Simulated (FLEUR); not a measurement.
# Collinear magnetic orders of RbNiCl3 with FLEUR, part 2 of 2

Does RbNiCl3 prefer parallel or opposed moments?

FLEUR MaX-R8.1; PBE with U = 6 eV on Ni d; all-electron FLAPW, Dirac cores, scalar-relativistic bands.

So far. Step 2 (Start 1: ferro ++): After 26 cycles the largest moment stands at 1.67 μB.

## (3) Run 2 (antiferro +-)

Another pattern of signs weighs the neighbour shells otherwise.

File inp.xml:

```
<?xml version="1.0" encoding="UTF-8" standalone="no"?>
<fleurInput fleurInputVersion="0.39">
   <comment>
      RbNiCl3
   </comment>
   <calculationSetup>
      <cutoffs Kmax="4.31" Gmax="12.9" GmaxXC="12.9" numbands="0"/>
      <scfLoop itmax="120" minDistance="0.0001" maxIterBroyd="15" imix="Anderson" alpha="0.05" precondParam="0.0" spinf="2.0" sdNocoIR="T"/>
      <coreElectrons ctail="T" frcor="F" kcrel="0" coretail_lmax="0"/>
      <xcFunctional name="pbe" relativisticCorrections="F"/>
      <magnetism jspins="2"/>
      <soc l_soc="F" theta="0.0" phi="0.0" spav="F"/>
      <expertModes spex="0" secvar="F"/>
      <geometryOptimization l_f="F" forcealpha="1.0" forcemix="BFGS" epsdisp="0.00001" epsforce="0.00001"/>
      <ldaU l_linMix="F" mixParam="0.05" spinf="1.0"/>
   </calculationSetup>
   <cell>
      <bzIntegration valenceElectrons="96.0" mode="hist" fermiSmearingEnergy="0.00183747">
         <kPointListSelection listName="default-1"/>
         <xi:include xmlns:xi="http://www.w3.org/2001/XInclude" href="kpts.xml"> </xi:include>
      </bzIntegration>
      <xi:include xmlns:xi="http://www.w3.org/2001/XInclude" href="sym.xml"> </xi:include>
      <bulkLattice scale="1.0">
         <bravaisMatrix>
            <row-1>   13.1430451965741018     0.0000000000000000     0.0000000000000000</row-1>
            <row-2>   -6.5715225982964993    11.3822110233162253     0.0000000000000000</row-2>
            <row-3>    0.0000000000000000     0.0000000000000000    11.1607224918875989</row-3>
         </bravaisMatrix>
      </bulkLattice>
   </cell>
   <atomSpecies>
      <species name="Rubidium (Rb)" element="Rb" atomicNumber="37">
         <mtSphere radius="2.8" gridPoints="925" logIncrement="0.014"/>
         <atomicCutoffs lmax="10" lnonsphr="8"/>
         <electronConfig flipSpins="F">
            <coreConfig>(1s1/2) (2s1/2) (2p1/2) (2p3/2) (3s1/2) (3p1/2) (3p3/2) (3d3/2) (3d5/2)</coreConfig>
            <valenceConfig>(4s1/2) (4p1/2) (4p3/2) (5s1/2)</valenceConfig>
            <stateOccupation state="(5s1/2)" spinUp="0.500000" spinDown="0.500000"/>
         </electronConfig>
         <energyParameters s="5" p="5" d="4" f="4"/>
         <lo type="SCLO" l="0" n="4" eDeriv="0"/>
         <lo type="SCLO" l="1" n="4" eDeriv="0"/>
      </species>
      <species name="Nickel (Ni2.001" element="Ni" atomicNumber="28">
         <mtSphere radius="2.67" gridPoints="883" logIncrement="0.014"/>
         <atomicCutoffs lmax="10" lnonsphr="8"/>
         <electronConfig flipSpins="F">
            <coreConfig>(1s1/2) (2s1/2) (2p1/2) (2p3/2)</coreConfig>
            <valenceConfig>(3s1/2) (3p1/2) (3p3/2) (4s1/2) (3d3/2) (3d5/2)</valenceConfig>
            <stateOccupation state="(3d3/2)" spinUp="2.0" spinDown="1.2"/>
            <stateOccupation state="(3d5/2)" spinUp="3.0" spinDown="1.8"/>
         </electronConfig>
         <energyParameters s="4" p="4" d="3" f="4"/>
         <ldaU l="2" U="6.0" J="0.0" l_amf="F"/>
         <lo type="SCLO" l="0" n="3" eDeriv="0"/>
         <lo type="SCLO" l="1" n="3" eDeriv="0"/>
      </species>
      <species name="Nickel (Ni-2.001" element="Ni" atomicNumber="28">
         <mtSphere radius="2.67" gridPoints="883" logIncrement="0.014"/>
         <atomicCutoffs lmax="10" lnonsphr="8"/>
         <electronConfig flipSpins="F">
            <coreConfig>(1s1/2) (2s1/2) (2p1/2) (2p3/2)</coreConfig>
            <valenceConfig>(3s1/2) (3p1/2) (3p3/2) (4s1/2) (3d3/2) (3d5/2)</valenceConfig>
            <stateOccupation state="(3d3/2)" spinUp="1.2" spinDown="2.0"/>
            <stateOccupation state="(3d5/2)" spinUp="1.8" spinDown="3.0"/>
         </electronConfig>
         <energyParameters s="4" p="4" d="3" f="4"/>
         <ldaU l="2" U="6.0" J="0.0" l_amf="F"/>
         <lo type="SCLO" l="0" n="3" eDeriv="0"/>
         <lo type="SCLO" l="1" n="3" eDeriv="0"/>
      </species>
      <species name="Chlorine (Cl)" element="Cl" atomicNumber="17">
         <mtSphere radius="1.74" gridPoints="575" logIncrement="0.02"/>
         <atomicCutoffs lmax="6" lnonsphr="4"/>
         <electronConfig flipSpins="F">
            <coreConfig>(1s1/2) (2s1/2) (2p1/2) (2p3/2)</coreConfig>
            <valenceConfig>(3s1/2) (3p1/2) (3p3/2)</valenceConfig>
            <stateOccupation state="(3p1/2)" spinUp="0.833333" spinDown="0.833333"/>
            <stateOccupation state="(3p3/2)" spinUp="1.666667" spinDown="1.666667"/>
         </electronConfig>
         <energyParameters s="3" p="3" d="3" f="4"/>
      </species>
   </atomSpecies>
   <atomGroups>
      <atomGroup species="Rubidium (Rb)">
         <relPos label="                   1">1.000/3.000 -1.000/3.000 -1.000/4.000</relPos>
         <relPos label="                   2">-1.000/3.000 1.000/3.000 1.000/4.000</relPos>
         <force calculate="T" relaxXYZ="TTT"/>
      </atomGroup>
      <atomGroup species="Nickel (Ni2.001">
         <relPos label="                   3">.0000000000 .0000000000 .0000000000</relPos>
         <force calculate="T" relaxXYZ="TTT"/>
      </atomGroup>
      <atomGroup species="Nickel (Ni-2.001">
         <relPos label="                   4">.0000000000 .0000000000 1.000/2.000</relPos>
         <force calculate="T" relaxXYZ="TTT"/>
      </atomGroup>
      <atomGroup species="Chlorine (Cl)">
         <relPos label="                   5">.1566000000 -.1566000000 1.000/4.000</relPos>
         <relPos label="                   6">.3132000000 .1566000000 -1.000/4.000</relPos>
         <relPos label="                   7">.1566000000 .3132000000 1.000/4.000</relPos>
         <relPos label="                   8">-.1566000000 .1566000000 -1.000/4.000</relPos>
         <relPos label="                   9">-.3132000000 -.1566000000 1.000/4.000</relPos>
         <relPos label="                  10">-.1566000000 -.3132000000 -1.000/4.000</relPos>
         <force calculate="T" relaxXYZ="TTT"/>
      </atomGroup>
   </atomGroups>
   <output dos="F" band="F" slice="F">
      <bandDOS minEnergy="-.5*Htr" maxEnergy="0.5*Htr" sigma="0.015" storeEVData="T"/>
      <plotting iplot="0" polar="F">
         <plot TwoD="T" vec1="  1.0  0.0  0.0" vec2="  0.0  1.0  0.0" vec3="  0.0  0.0  1.0" zero="  0.0  0.0  0.0" file="plot"/>
      </plotting>
      <moessbauerParams electricFieldGradient="F" isomerShift="F" coreHyperfine="F" valenceHyperfine="F"/>
   </output>
</fleurInput>
```

File crystal.txt:

```
RbNiCl3
&input film=F cartesian=F /
6.95499999999  0.00000000000  0.00000000000
-3.47750000000  6.02320668331  0.00000000000
0.00000000000  0.00000000000  5.90600000000
1.8897261246
1.0 1.0 1.0

10
37 0.33333333333  0.66666666667  0.75000000000
37 0.66666666667  0.33333333333  0.25000000000
28 0.00000000000  0.00000000000  0.00000000000 : 2.001
28 0.00000000000  0.00000000000  0.50000000000 : -2.001
17 0.15660000000  0.84340000000  0.25000000000
17 0.31320000000  0.15660000000  0.75000000000
17 0.15660000000  0.31320000000  0.25000000000
17 0.84340000000  0.15660000000  0.75000000000
17 0.68680000000  0.84340000000  0.25000000000
17 0.84340000000  0.68680000000  0.75000000000

&kpt div1=4 div2=4 div3=4 gamma=T /
```

Run with:

```
$ OMP_NUM_THREADS=1 inpgen -f crystal.txt > inpgen.log  # inp.xml is then edited as shown
$ OMP_NUM_THREADS=1 mpirun -n 4 fleur_MPI > fleur.log
```

The program printed:

```text
[banner, memory and clock lines left out]
Welcome to FLEUR        (www.flapw.de)
      MaX-Release 8.1          (www.max-centre.eu)

 ========== k-point set info ==========
 Selected k-point list: default-1
 k-point list type: mesh
 0 x 0 x 0
 Number of k points: 16

 ------------Calculation Setup---------------------------
 Number of PE/node        :            4
 Number of OMP-threads    :            1
 k-points in parallel     :            4
 pe's per k-point         :            1
 No of k-point loops      :            4
 Eigenvalue solver        :       lapack
 Number of basis functions:         2338
 Approximate size of matrices (H+S) per k-point:         0.081 GB
 no density matrix found ... skipping LDA+U
 Reset of history
 Iteration:     1   Distance:      13.08469316 me/bohr^3
 Iteration:     2   Distance:      12.75566995 me/bohr^3
 Iteration:     3   Distance:      12.22544536 me/bohr^3
 Iteration:     4   Distance:      11.26329008 me/bohr^3
 Iteration:     5   Distance:       3.17902964 me/bohr^3
 Iteration:     6   Distance:       2.53903903 me/bohr^3
 Iteration:     7   Distance:       0.65359697 me/bohr^3
 Iteration:     8   Distance:       0.76349768 me/bohr^3
 Iteration:     9   Distance:       0.55089485 me/bohr^3
 Iteration:    10   Distance:       0.26528370 me/bohr^3
 Iteration:    11   Distance:       0.09631449 me/bohr^3
 Iteration:    12   Distance:       0.04717751 me/bohr^3
 Iteration:    13   Distance:       0.01749968 me/bohr^3
 Iteration:    14   Distance:       0.01921148 me/bohr^3
 Iteration:    15   Distance:       0.02029156 me/bohr^3
 Iteration:    16   Distance:       0.01431426 me/bohr^3
 Iteration:    17   Distance:       0.01135216 me/bohr^3
 Iteration:    18   Distance:       0.00701863 me/bohr^3
 Iteration:    19   Distance:       0.00263259 me/bohr^3
 Iteration:    20   Distance:       0.00086672 me/bohr^3
 Iteration:    21   Distance:       0.00086613 me/bohr^3
 Iteration:    22   Distance:       0.00068634 me/bohr^3
 Iteration:    23   Distance:       0.00050978 me/bohr^3
 Iteration:    24   Distance:       0.00028022 me/bohr^3
 Iteration:    25   Distance:       0.00041633 me/bohr^3
 Iteration:    26   Distance:       0.00028447 me/bohr^3
 Iteration:    27   Distance:       0.00001987 me/bohr^3

 ********************************************************************
 Run finished successfully
 Stop message:
   all done
 ********************************************************************

--- out.xml (last complete iteration) ---
<iteration numberForCurrentRun="   27" overallNumber="   27">
         [... left out ...]
         <bandgap value="3.2933483465" units="eV"/>
         <sumValenceSingleParticleEnergies value="-53.4231370575" units="Htr"/>
         <FermiEnergy value="0.0735689521" units="Htr"/>
         <valenceDensity>
            <mtCharges spin="1">
               <mtCharge atomType="1" total="3.8094275" s="0.9888506" p="2.8020607" d="0.0157068" f="0.0022804"/>
               <mtCharge atomType="2" total="9.6953091" s="1.2478928" p="3.3216079" d="5.0470424" f="0.0563246"/>
               <mtCharge atomType="3" total="8.0270224" s="1.2409020" p="3.3177305" d="3.3898791" f="0.0565828"/>
               <mtCharge atomType="4" total="2.0568590" s="0.6659728" p="1.3859366" d="0.0045373" f="0.0003507"/>
            </mtCharges>
            <mtCharges spin="2">
               <mtCharge atomType="1" total="3.8094276" s="0.9888506" p="2.8020608" d="0.0157068" f="0.0022804"/>
               <mtCharge atomType="2" total="8.0270228" s="1.2409021" p="3.3177309" d="3.3898790" f="0.0565828"/>
               <mtCharge atomType="3" total="9.6953099" s="1.2478929" p="3.3216080" d="5.0470426" f="0.0563248"/>
               <mtCharge atomType="4" total="2.0568589" s="0.6659727" p="1.3859364" d="0.0045373" f="0.0003507"/>
            </mtCharges>
            <spinDependentCharge spin="1" total="48.0000000" interstitial="10.3176594" mtSpheres="37.6823406"/>
            <spinDependentCharge spin="2" total="48.0000000" interstitial="10.3176589" mtSpheres="37.6823411"/>
            <totalCharge value="96.0000000000"/>
         </valenceDensity>
         [... left out ...]
         <magneticMomentsInMTSpheres units="muBohr">
            <globalMagMoment atomType="1" vec="0.00000   0.00000   0.00000"/>
            <localMagMoment atomType="1" vec="0.00000   0.00000   0.00000"/>
            <globalMagMoment atomType="2" vec="0.00000   0.00000   1.66829"/>
            <localMagMoment atomType="2" vec="0.00000   0.00000   1.66829"/>
            <globalMagMoment atomType="3" vec="0.00000   0.00000  -1.66829"/>
            <localMagMoment atomType="3" vec="0.00000   0.00000  -1.66829"/>
            <globalMagMoment atomType="4" vec="0.00000   0.00000   0.00000"/>
            <localMagMoment atomType="4" vec="0.00000   0.00000   0.00000"/>
         </magneticMomentsInMTSpheres>
         [... left out ...]
         <totalEnergy value="   -11773.9755620123" units="Htr">
            <sumOfEigenvalues value="    -6813.0159169121">
               <coreElectrons value="-6759.5927798546"/>
               <valenceElectrons value="-53.4231370575"/>
            </sumOfEigenvalues>
            <densityCoulombPotentialIntegral value="-18170.9572092280"/>
            <densityEffectivePotentialIntegral value="-18817.8662907222"/>
            <chargeDenXCDenIntegral value="-498.3023219719"/>
            <FockExchangeEnergyValence value="0.0000000000"/>
            <FockExchangeEnergyCore value="0.0000000000"/>
         [... left out ...]
            <dftUCorrection value="-1.7863773889"/>
            <tkbTimesEntropy value="0.0000000000"/>
            <freeEnergy value="-11773.9755620123"/>
            <extrapolationTo0K value="-11773.9755620123"/>
         </totalEnergy>
         [... left out ...]
         <ldaUDensityMatrixConvergence>
            <distance spin="1" distance="0.000001"/>
            <distance spin="2" distance="0.000001"/>
         </ldaUDensityMatrixConvergence>
         <densityConvergence units="me/bohr^3">
            <chargeDensity spin="1" distance="0.0000127394"/>
            <chargeDensity spin="2" distance="0.0000128451"/>
            <overallChargeDensity distance="0.0000198700"/>
            <spinDensity distance="0.0000161171"/>
         </densityConvergence>
      </iteration>
```

Run time: 19 min. Hardware: 4 MPI ranks of Arm Neoverse V1, shared host; peak memory 1.1 GiB; 77 min of CPU time.

Spin moment in the muffin-tin sphere by atom:

```tsv
atom	spin moment in the muffin-tin sphere (μB)
Rb1	0.00
Rb2	0.00
Ni3	1.67
Ni4	-1.67
Cl5	0.00
Cl6	0.00
Cl7	0.00
Cl8	0.00
Cl9	0.00
Cl10	0.00
```

Read from the output:

```yaml
free_energy: -320386.1967 eV
program_s_band_gap_on_this_mesh_in_a_metal_only_a_level_spacing: 3.293 eV
magnetization: 0 μB
final_state: antiferromagnetic
```

It lies 2.95 meV a seeded atom under the first start, and its largest moment is 1.67 μB against 1.67 μB.

## (4) Start 3: no spin polarisation

A spinless run shows what the cell costs with no moments; under a U that can hold a penalty on part-filled orbitals beside the lost exchange.

Edit inp.xml of step 3 so:

```diff
@@ -10,3 +10,3 @@
       <xcFunctional name="pbe" relativisticCorrections="F"/>
-      <magnetism jspins="2"/>
+      <magnetism jspins="1"/>
       <soc l_soc="F" theta="0.0" phi="0.0" spav="F"/>
@@ -43,3 +43,3 @@
       </species>
-      <species name="Nickel (Ni2.001" element="Ni" atomicNumber="28">
+      <species name="Nickel (Ni)" element="Ni" atomicNumber="28">
          <mtSphere radius="2.67" gridPoints="883" logIncrement="0.014"/>
@@ -49,18 +49,4 @@
             <valenceConfig>(3s1/2) (3p1/2) (3p3/2) (4s1/2) (3d3/2) (3d5/2)</valenceConfig>
-            <stateOccupation state="(3d3/2)" spinUp="2.0" spinDown="1.2"/>
-            <stateOccupation state="(3d5/2)" spinUp="3.0" spinDown="1.8"/>
-         </electronConfig>
-         <energyParameters s="4" p="4" d="3" f="4"/>
-         <ldaU l="2" U="6.0" J="0.0" l_amf="F"/>
-         <lo type="SCLO" l="0" n="3" eDeriv="0"/>
-         <lo type="SCLO" l="1" n="3" eDeriv="0"/>
-      </species>
-      <species name="Nickel (Ni-2.001" element="Ni" atomicNumber="28">
-         <mtSphere radius="2.67" gridPoints="883" logIncrement="0.014"/>
-         <atomicCutoffs lmax="10" lnonsphr="8"/>
-         <electronConfig flipSpins="F">
-            <coreConfig>(1s1/2) (2s1/2) (2p1/2) (2p3/2)</coreConfig>
-            <valenceConfig>(3s1/2) (3p1/2) (3p3/2) (4s1/2) (3d3/2) (3d5/2)</valenceConfig>
-            <stateOccupation state="(3d3/2)" spinUp="1.2" spinDown="2.0"/>
-            <stateOccupation state="(3d5/2)" spinUp="1.8" spinDown="3.0"/>
+            <stateOccupation state="(3d3/2)" spinUp="1.600000" spinDown="1.600000"/>
+            <stateOccupation state="(3d5/2)" spinUp="2.400000" spinDown="2.400000"/>
          </electronConfig>
@@ -89,7 +75,4 @@
       </atomGroup>
-      <atomGroup species="Nickel (Ni2.001">
+      <atomGroup species="Nickel (Ni)">
          <relPos label="                   3">.0000000000 .0000000000 .0000000000</relPos>
-         <force calculate="T" relaxXYZ="TTT"/>
-      </atomGroup>
-      <atomGroup species="Nickel (Ni-2.001">
          <relPos label="                   4">.0000000000 .0000000000 1.000/2.000</relPos>
```

Edit crystal.txt of step 3 so:

```diff
@@ -11,4 +11,4 @@
 37 0.66666666667  0.33333333333  0.25000000000
-28 0.00000000000  0.00000000000  0.00000000000 : 2.001
-28 0.00000000000  0.00000000000  0.50000000000 : -2.001
+28 0.00000000000  0.00000000000  0.00000000000
+28 0.00000000000  0.00000000000  0.50000000000
 17 0.15660000000  0.84340000000  0.25000000000
```

The program printed:

```text
[banner, memory and clock lines left out]
Welcome to FLEUR        (www.flapw.de)
      MaX-Release 8.1          (www.max-centre.eu)

 ========== k-point set info ==========
 Selected k-point list: default-1
 k-point list type: mesh
 4 x 4 x 4
 Number of k points: 12

 [... set-up left out ...]
 no density matrix found ... skipping LDA+U
 Reset of history
 Iteration:     1   Distance:      12.86075373 me/bohr^3
 Iteration:     2   Distance:      13.97540482 me/bohr^3
 Iteration:     3   Distance:      10.40659393 me/bohr^3
 Iteration:     4   Distance:       9.08888278 me/bohr^3
[...]
<sumOfEigenvalues value="    -6809.8557176891">
               <coreElectrons value="-6759.0014047519"/>
               <valenceElectrons value="-50.8543129372"/>
            </sumOfEigenvalues>
         [... left out ...]
            <freeEnergy value="-11773.8063300852"/>
            <extrapolationTo0K value="-11773.8043239724"/>
         </totalEnergy>
         [... left out ...]
         <ldaUDensityMatrixConvergence>
            <distance spin="1" distance="0.000008"/>
         </ldaUDensityMatrixConvergence>
         <densityConvergence units="me/bohr^3">
            <chargeDensity spin="1" distance="0.0000633267"/>
         </densityConvergence>
      </iteration>
```

It took 6.2 min on 4 MPI ranks; peak memory 0.95 GiB; 25 min of CPU time.

Numbers from this step:

| Item | Value |
| --- | --- |
| free energy | -320381.5916 eV |
| program's band gap on this mesh (in a metal only a level spacing) | 0.04016 eV |
| final state | non-magnetic (no spin polarisation) |

It lies 2300 meV a seeded atom over the first start.

## (5) Energies of the orders

Free energies are divided by the number of seeded atoms.

Orders:

```tsv
start	final state	typed order kept	energy over the lowest (meV a seeded atom)	largest sphere moment (μB)	net moment (μB a primitive cell)	mesh matched	CPU time (s)
ferro ++	ferromagnetic	yes	2.953	1.67	4	yes	3339
antiferro +-	antiferromagnetic	yes	0	1.668	0	yes	4624
no spin polarisation	non-magnetic	-	2303	0	0	yes	1495
```

## (6) Summary of results

| Item | Value |
| --- | --- |
| lowest state found | antiferromagnetic (typed antiferro +-) |
| largest site spin moment | 1.67 μB |
| next finished state | ferromagnetic, 2.95 meV a seeded atom higher |
| spinless run over the lowest (under a U no clean measure of the moments) | 2303 meV a seeded atom |

What this shows: The lowest state found is antiferromagnetic, reached from the start antiferro +-, with moments up to 1.67 μB. The two lowest states lie so close that the mesh, the functional or spin–orbit coupling could swap them. Under a U a spinless run can be left with part-filled orbitals, which the U penalises, or fall into a low-spin state, so its energy is no clean measure of what the moments gain. This is the lowest of 3 finished starts, no proof of the ground state.

[Logs and program files are shortened in this print: banners, set-up blocks, solver, clock and traceback lines can be left out without a mark of their own.]

[Logs are printed without paths, hosts, clocks, repeated set-up lines and the standing remarks that a program may print on its own settings, such as how far it seeks lower states.]

[Hosts, paths, dates, database ids (printed as entryN), source tags and the programs' standing remarks are cut or masked in the printed files.]

[Where a cell is said to come from a database of computed structures, the database is the Materials Project.]
